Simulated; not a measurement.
# MnCl2 (Scacchite): which magnetic order is lowest, part 2 of 2

Does MnCl2 (Scacchite) prefer parallel or opposed moments?

Plane-wave spin-polarised DFT; first run at PBEsol with U = 4 eV on Mn d; each input names its own settings.

So far. Step 3 (Run 2 (antiferro q=(0,0,1/2) +−)): The run ends antiferromagnetic, with moments up to 4.51 μB, 0.549 meV an atom below the first run in free energy. Step 4 (Run 3 (antiferro q=(1/2,1/2,1/2) +−)): The run ends antiferromagnetic, with moments up to 4.51 μB, 0.228 meV an atom below the first run in free energy.

The database entry behind the starting cell has ideal inner coordinates that were not refined, so it need not match the best structure at ambient conditions.

## 5. Start 4: antiferro q=(0,1/2,1/2) +−

Level of this step: PBEsol with U = 4 eV on Mn d; plane-wave spin-polarised DFT, collinear, PAW, self-consistent single point; PAW set soft_1.

The shells start from the occupation matrices of the lowest run so far, in the hope that the orders share one orbital state.

The cell is doubled to 6 atoms to hold this order.

This run holds the same structure in another cell (a 12.400 → 6.200 Å, b 11.839 → 12.400 Å, α 17.9 → 17.3°, β 17.3 → 30.4°, γ 17.3 → 34.6°).

input.yaml

```yaml
crystal:
  lattice:
    - [1.843, 1.0640565461, 5.8233333333]
    - [-3.686, 2.1281130922, 11.6466666666]
    - [-1.843, -1.0640565461, 11.6466666666]
  atoms:
    - { symbol: Mn, position: [0.0, 0.0, 0.0], spin: 4.5 }
    - { symbol: Mn, position: [0.0, 0.5, 0.0], spin: -4.5 }
    - { symbol: Cl, position: [0.25, 0.0, 0.25] }
    - { symbol: Cl, position: [0.25, 0.5, 0.25] }
    - { symbol: Cl, position: [0.75, 0.0, 0.75] }
    - { symbol: Cl, position: [0.75, 0.5, 0.75] }
magnetization:
  spin_polarized: true
kpoints:
  mp_grid: { grid: [10, 5, 10] }
hamiltonian:
  xc: pbesol
  hubbard:
    occupation_matrices:
      a0_more:
        matrix:
          - [0.998, 0.0, -0.0001, 0.0001, 0.0]
          - [0.0, 0.9968, 0.0, 0.0, 0.0005]
          - [-0.0001, 0.0, 0.997, 0.0005, 0.0]
          - [0.0001, 0.0, 0.0005, 0.9977, 0.0]
          - [0.0, 0.0005, 0.0, 0.0, 0.9978]
      a0_less:
        matrix:
          - [0.0195, 0.0, 0.0004, -0.0002, 0.0]
          - [0.0, 0.0666, 0.0, 0.0, -0.0343]
          - [0.0004, 0.0, 0.0651, -0.0341, 0.0]
          - [-0.0002, 0.0, -0.0341, 0.0462, 0.0]
          - [0.0, -0.0343, 0.0, 0.0, 0.0461]
    sites:
      - { site: 0, l: d, u_eff: 4.0, starting_ns: [{ spin: up, occupation_matrix: a0_more }, { spin: down, occupation_matrix: a0_less }] }
      - { site: 1, l: d, u_eff: 4.0, starting_ns: [{ spin: up, occupation_matrix: a0_less }, { spin: down, occupation_matrix: a0_more }] }
    projectors: ortho-atomic
  pseudopotentials: { kind: paw, paw: { folder: soft_1 }, xc_functional: pbe }
scf:
  occupations: { method: fermi_dirac, width: 0.05 }
  lower_state_search: "off"
checkpoint:
  write: ground.run
  compress: false
  write_wavefunctions: false
  write_every: 100000
```

Run with:

```sh
> dft run input.yaml --threads 4 --pin off --max-ram 8192MiB --backend cpu --events-out ev --progress --plain --runs-dir out
```

Numbers of over 12 decimals in the logs are rounded to 6 here.

The program printed:

```text
[...]
Crystal: 6 atoms, lattice volume = 137.039 Å³
Basis set: ecut = 420 eV, 2679 PW (Γ)
Bands: 41, of which v1, the nominal top of the filled ones, is band 29 counted from 1 (28 counted from 0)
Symmetry: 2 space group operations
k-points: 252 of 500
[...]
Starting moments: Σ|m| = 9 μB on 2 of 6 sites
[...]
Free energy (F): -11985.382057 eV
[...]
Internal energy: -11985.382057 eV  (E = F + TS)
E sigma→0 (E₀):  -11985.382057 eV
Fermi energy:    5.977268 eV
[...]
--- Specified on-site occupations, and those of the state reported ---
  electrons in the specified blocks: 10.4616 specified, 10.4638 found
[...]
Occupation matrices written to <dir>
[key lines of the parts left out:]
SCF converged after 12 iterations
Magnetization: 0.0000 μB (29.0000 up, 29.0000 down)
```

Elapsed: 29 s, on 4 threads of Arm Neoverse V1, shared host; peak memory 2.2 GiB; 1.7 min of CPU time.

The run ends antiferromagnetic, with moments up to 4.51 μB, 0.440 meV an atom below the first run in free energy.

## 6. Order 5, typed as ferro +

The same order again, its shells started from the orbital state of the lowest run.

input.yaml: that of step 5 with these lines changed.

```diff
@@ -3,11 +3,8 @@
     - [1.843, 1.0640565461, 5.8233333333]
-    - [-3.686, 2.1281130922, 11.6466666666]
-    - [-1.843, -1.0640565461, 11.6466666666]
+    - [-1.843, 1.0640565461, 5.8233333333]
+    - [0.0, -2.1281130922, 5.8233333333]
   atoms:
     - { symbol: Mn, position: [0.0, 0.0, 0.0], spin: 4.5 }
-    - { symbol: Mn, position: [0.0, 0.5, 0.0], spin: -4.5 }
-    - { symbol: Cl, position: [0.25, 0.0, 0.25] }
-    - { symbol: Cl, position: [0.25, 0.5, 0.25] }
-    - { symbol: Cl, position: [0.75, 0.0, 0.75] }
-    - { symbol: Cl, position: [0.75, 0.5, 0.75] }
+    - { symbol: Cl, position: [0.25, 0.25, 0.25] }
+    - { symbol: Cl, position: [0.75, 0.75, 0.75] }
 magnetization:
@@ -15,3 +12,3 @@
 kpoints:
-  mp_grid: { grid: [10, 5, 10] }
+  mp_grid: { grid: [10, 10, 10] }
 hamiltonian:
@@ -36,3 +33,2 @@
       - { site: 0, l: d, u_eff: 4.0, starting_ns: [{ spin: up, occupation_matrix: a0_more }, { spin: down, occupation_matrix: a0_less }] }
-      - { site: 1, l: d, u_eff: 4.0, starting_ns: [{ spin: up, occupation_matrix: a0_less }, { spin: down, occupation_matrix: a0_more }] }
     projectors: ortho-atomic
```

The program printed:

```text
[...]
Crystal: 3 atoms, lattice volume = 68.519 Å³
Basis set: ecut = 420 eV, 1333 PW (Γ), FFT grids on a1−a3, a2−a3, a3
Bands: 21, of which v1, the nominal top of the filled ones, is band 15 counted from 1 (14 counted from 0)
Symmetry: 4 space group operations
k-points: 282 of 1000
[...]
Starting moments: Σ|m| = 4.5 μB on 1 of 3 sites
[...]
Per-site moments (μB) at R_I (Å): [(4.513176, 1.063604), (0.058630, 1.063604), (0.058630, 1.063604)]
Free energy (F): -5992.689708 eV
[...]
Internal energy: -5992.689708 eV  (E = F + TS)
E sigma→0 (E₀):  -5992.689708 eV
Fermi energy:    5.893746 eV
[...]
--- Specified on-site occupations, and those of the state reported ---
  electrons in the specified blocks: 5.2308 specified, 5.2313 found
[...]
Occupation matrices written to <dir>
[key lines of the parts left out:]
SCF converged after 11 iterations
Magnetization: 5.0000 μB (17.0000 up, 12.0000 down)
```

The job ended after 13 s (4 threads; peak memory 0.89 GiB).

The run ends ferromagnetic, with moments up to 4.51 μB.

It ends on the same state as the earlier run of this order.

## 7. The states side by side

Lowest of the starts tried; no proof of the ground state. Ranking, by row:

```csv
typed order,final state,order kept,energy over the lowest (meV an atom),energy (meV a magnetic atom),largest moment (μB),net moment (μB a cell),atoms
"antiferro q=(0,0,1/2) +-",antiferromagnetic,yes,0,0,4.507,0,6
"antiferro q=(0,1/2,1/2) +-",antiferromagnetic,yes,0.109,0.327,4.507,0,6
"antiferro q=(1/2,1/2,1/2) +-",antiferromagnetic,yes,0.321,0.964,4.513,0,6
ferro +,ferromagnetic,yes,0.549,1.648,4.513,5,3
```

## 8. Check by the couplings

Couplings from a run on the lowest state (constrained moments), the nearest shells, then any above a tenth of the largest J:

```csv
pair,distance (Å),mean J (meV),range within the shell (meV)
Mn–Mn,3.69,-0.306,0.17
Mn–Mn,6.20,-0.00612,0
Mn–Mn,6.38,-0.0135,0
Mn–Mn,7.21,-0.0330,0
Mn–Mn,7.37,-0.0453,0
Mn–Mn,8.10,-0.00905,0
Mn–Mn,9.63,-1.4e-4,0
Mn–Mn,9.75,3.0e-5,0
```

With E = −Σ J e·e over ordered pairs, summed pair by pair out to 11.06 Å, the orders cost (meV a magnetic atom):

```csv
typed order,self-consistent,from the couplings
"antiferro q=(0,0,1/2) +-",0.0,0.0
"antiferro q=(0,1/2,1/2) +-",0.3,1.0
"antiferro q=(1/2,1/2,1/2) +-",1.0,2.8
ferro +,1.6,3.5
```

## 9. What came out

```yaml
lowest_state_found: antiferromagnetic (typed antiferro q=(0,0,1/2) +−)
largest_site_moment_in_that_state: 4.51 μB
net_moment_a_cell_in_that_state: 0 μB
next_state: antiferromagnetic, 0.327 meV a magnetic atom higher
```

**Reading.** Of the runs that finished, the antiferromagnetic state from the start «antiferro q=(0,0,1/2) +−» lies lowest, with moments up to 4.51 μB, 0.33 meV a magnetic atom below the next, another antiferromagnetic state. The two lowest states lie so close that the mesh, the functional or spin–orbit coupling could swap them. The moments on Mn change by no more than 1 % between the orders, so they keep their size. A coupling run on the lowest state with moments reads a negative rotation (-0.30 meV a cell at q = (0.10, -0.10, 0.00) of its cell, a point of a coarse mesh), so another order, collinear or not, may lie lower; for orders in the ranking the self-consistent energies outweigh this reading. The couplings rank the orders as the self-consistent runs do, but miss their sizes by more than the largest.

To bear in mind: Only 4 distinct end states were reached, which is no proof of the ground state: further patterns and wavevectors are not in the ranking. The cell is a database entry; whether it is the phase that this substance takes at low temperature was not checked, so the results belong to this structure alone. The program's own search for lower states was off in the run that this rests on.

[Logs and program files are shortened in this print: banners, set-up blocks, solver, clock and traceback lines can be left out without a mark of their own.]

[Logs are printed without paths, hosts, clocks, repeated set-up lines and the standing remarks that a program may print on its own settings, such as how far it seeks lower states.]

[Hosts, paths, dates, database ids (printed as entryN), source tags and the programs' standing remarks are cut or masked in the printed files.]

[Where a cell is said to come from a database of computed structures, the database is the Materials Project.]
